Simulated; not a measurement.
# The ZnSe/CdS superlattice along [001]: levels across the interface, part 3 of 3

How do the two sides of the ZnSe/CdS superlattice along [001] line up? Spin–orbit coupling is left out of the bands throughout.

DFT, LDA, plane-wave PAW, default files, scalar-relativistic.

So far, gap on the k-mesh (eV): step 3 (layer-resolved bands, DOS and potential) 0.894.

**4. An end member: ZnSe (continued)**

From the valence-band maximum. Table of planar mean, electrostatic potential by z:

z (Å), planar mean, electrostatic potential (eV) and a bar from the least value:
```
     0.00      -2.59 
     0.14      -2.47 ##
     0.28      -2.11 ########
     0.43      -1.70 ##############
     0.57      -1.49 ##################
     0.71      -1.36 ####################
     0.85      -1.10 ########################
     0.99      -0.87 ###########################
     1.13      -0.79 ############################
     1.28      -0.73 ##############################
     1.56      -0.73 ##############################
     1.70      -0.79 ############################
     1.84      -0.87 ###########################
     1.98      -1.10 ########################
     2.13      -1.36 ####################
     2.27      -1.49 ##################
     2.41      -1.70 ##############
     2.55      -2.11 ########
     2.69      -2.47 ##
     2.83      -2.59 
     2.98      -2.47 ##
     3.12      -2.11 ########
     3.26      -1.70 ##############
     3.40      -1.49 ##################
     3.54      -1.36 ####################
     3.68      -1.10 ########################
     3.83      -0.87 ###########################
     3.97      -0.79 ############################
     4.25      -0.70 ##############################
     4.39      -0.73 ##############################
     4.53      -0.79 ############################
     4.68      -0.87 ###########################
     4.82      -1.10 ########################
     4.96      -1.36 ####################
     5.10      -1.49 ##################
     5.24      -1.70 ##############
     5.38      -2.11 ########
     5.53      -2.47 ##
```

The spectra weight each projected shell by its atomic cross section (Dirac–Hartree–Slater) and angular factor, for linear light with the analyser at 0° from the polarisation. Broadening, on top of any smearing of the DOS itself: a Gaussian of 0.35 eV and a Lorentzian of 0.2 eV plus 0 times the binding energy (full widths), Fermi edge at 20 K. Curves are cut 10 eV under the photon energy, above any shell that the free atom's threshold puts out of reach, or at the lower edge of the window: 11.2 eV at 21.2 eV, 14.8 eV at 100 eV, 14.8 eV at 1486.7 eV, 14.8 eV at 2984.3 eV and 14.8 eV at 5950 eV. Dipole terms alone, which is rough above 3 keV; no background, satellites or final-state effects.

Share of each shell in the spectrum's area (%), by photon energy:

| shell | 21.2 eV | 100 eV | 1486.7 eV | 2984.3 eV | 5950 eV |
| --- | --- | --- | --- | --- | --- |
| Zn 4s | 0.1 | 0.5 | 2.5 | 4.9 | 7.5 |
| Zn 3d | 11.8 | 95.2 | 57.3 | 30.1 | 11.4 |
| Se 4s | 0.0 | 2.9 | 16.0 | 32.6 | 52.0 |
| Se 4p | 87.9 | 1.4 | 24.0 | 32.2 | 29.0 |

**5. An end member: CdS**

System of this step: CdS. Symmetry: I-4m2, No. 119, tetragonal system. The conventional cell has a = 4.008 Å, b = 4.008 Å, c = 6.015 Å, α = 90.00°, β = 90.00°, γ = 90.00°. Cd has 4 S at 2.51 Å nearest. S has 4 Cd at 2.51 Å nearest. Farther neighbours and most contacts between anions are not listed.

Input file input.yaml:

```yaml
crystal:
  lattice:
    - [4.0075983931, 0.0, 0.0]
    - [0.0, 4.0075983931, 0.0]
    - [0.0, 0.0, 6.01494]
  atoms:
    - { symbol: Cd, position: [0.0, 0.0, 0.0] }
    - { symbol: S, position: [0.5, 0.0, 0.25] }
    - { symbol: Cd, position: [0.5, 0.5, 0.5] }
    - { symbol: S, position: [0.0, 0.5, 0.75] }
kpoints:
  mp_grid: { grid: [8, 8, 6] }
scf:
  occupations: { method: fermi_dirac, width: 0.02 }
  n_extra_bands: 8
hamiltonian:
  xc: lda
  pseudopotentials: { kind: paw }
output:
  forces: true
  stress: true
  write_potential: true
  volumetric_format: []
  dos:
    projected: true
    de: 0.05
    e_range: [-30, 12]
    nscf_kmesh: { grid: [12, 12, 8] }
```

Launch:

```bash
$ dft run input.yaml --threads 4 --pin off --max-ram 10240MiB --backend cpu --events-out ev --progress --plain --runs-dir out
```

It took 13 s on 4 threads of Arm Neoverse V2, shared host; peak memory 0.5 GiB.

Numbers from this step:

```yaml
free_energy: -17977.2701 eV
fermi_energy: 7.510 eV
pressure: -0.9510 GPa
gap_on_the_k_mesh: 0.8466 eV
share_of_occupied_states_in_no_projected_shell: 0.0114 of the occupied states in the window
```

From the valence-band maximum. Table of planar mean, electrostatic potential by z:

```
z (Å)  planar mean, electrostatic potential (eV)
 0.00                                      -2.18
 0.13                                      -2.06
 0.27                                      -1.73
 0.53                                     -0.905
 0.67                                     -0.618
 0.80                                     -0.615
 0.94                                     -0.898
 1.07                                      -1.32
 1.34                                      -1.87
 1.47                                      -1.94
 1.60                                      -1.92
 1.74                                      -1.80
 1.87                                      -1.52
 2.00                                      -1.10
 2.27                                     -0.576
 2.41                                     -0.735
 2.54                                      -1.11
 2.67                                      -1.53
 2.81                                      -1.92
 3.07                                      -2.15
 3.21                                      -1.92
 3.34                                      -1.53
 3.48                                      -1.11
 3.61                                     -0.735
 3.88                                     -0.728
 4.01                                      -1.10
 4.14                                      -1.52
 4.28                                      -1.80
 4.41                                      -1.92
 4.54                                      -1.94
 4.81                                      -1.68
 4.95                                      -1.32
 5.08                                     -0.898
 5.21                                     -0.615
 5.35                                     -0.618
 5.61                                      -1.32
 5.75                                      -1.73
 5.88                                      -2.06
```

Recipe: projected DOS times atomic cross section and asymmetry factor (unpolarised light, 54.7° from the beam), occupied states only, Fermi edge at 20 K, a Lorentzian width of 0.1 eV growing by 0.08 eV per eV of binding energy, and a resolution of 0.45 eV. Curves are cut 10 eV under the photon energy, above any shell that the free atom's threshold puts out of reach, or at the lower edge of the window: 11 eV at 21.2 eV, 14.1 eV at 150 eV, 14.1 eV at 1486.7 eV, 14.1 eV at 5414.7 eV and 14.1 eV at 5950 eV. Matrix elements of the solid and inelastic losses aren't modelled, nor non-dipole terms, which matter above 3 keV.

Share of each shell in the spectrum's area (%), by photon energy:

| shell | 21.2 eV | 150 eV | 1486.7 eV | 5414.7 eV | 5950 eV |
| --- | --- | --- | --- | --- | --- |
| Cd 5s | 0.0 | 1.1 | 1.0 | 4.3 | 4.9 |
| Cd 4d | 62.7 | 42.7 | 88.1 | 78.2 | 76.7 |
| S 3s | 0.0 | 14.2 | 6.3 | 14.0 | 15.0 |
| S 3p | 37.0 | 41.9 | 4.5 | 3.2 | 3.1 |

**6. Outcome**

**Reading.** No offset is given: the bulk runs kept a spacing along [001] that differs by 4.1 % from that of the relaxed layers, so they aren't the layers' strain state. A full set of core levels wasn't obtained in this session. At 21.2 eV the valence spectrum has its highest listed peaks within 10.8 eV at 1.3 eV (Se 4p), 1.8 eV (Se 4p), 4.7 eV (Se 4p), 6.5 eV (mixed, Zn 3d leading) and 7.8 eV (Cd 4d). At 1486.7 eV the valence spectrum has its highest listed peaks within 13 eV at 6.5 eV (Zn 3d) and 7.8 eV (Cd 4d). The shell named is the one with most of the intensity, cross sections included, not always the one with most states there. In the main run, from 1486.7 eV towards hard X-rays the Se 4s share grows by 18 points, as its cross section falls more slowly with photon energy than those of the shells it gains on. Semilocal functionals put filled localised shells such as Zn 3d too near the top of the filled states. Spin–orbit coupling is left out, which matters for the heavy atoms here.

[Logs are printed without paths, hosts, clocks, repeated set-up lines and the standing remarks that a program may print on its own settings, such as how far it seeks lower states.]

[Hosts, paths, dates, database ids (printed as entryN), source tags and the programs' standing remarks are cut or masked in the printed files.]

[Maps of the electrostatic potential energy from the program leave out the sawtooth potential of an applied field or a dipole correction, so their vacuum need not be flat; work functions include it.]
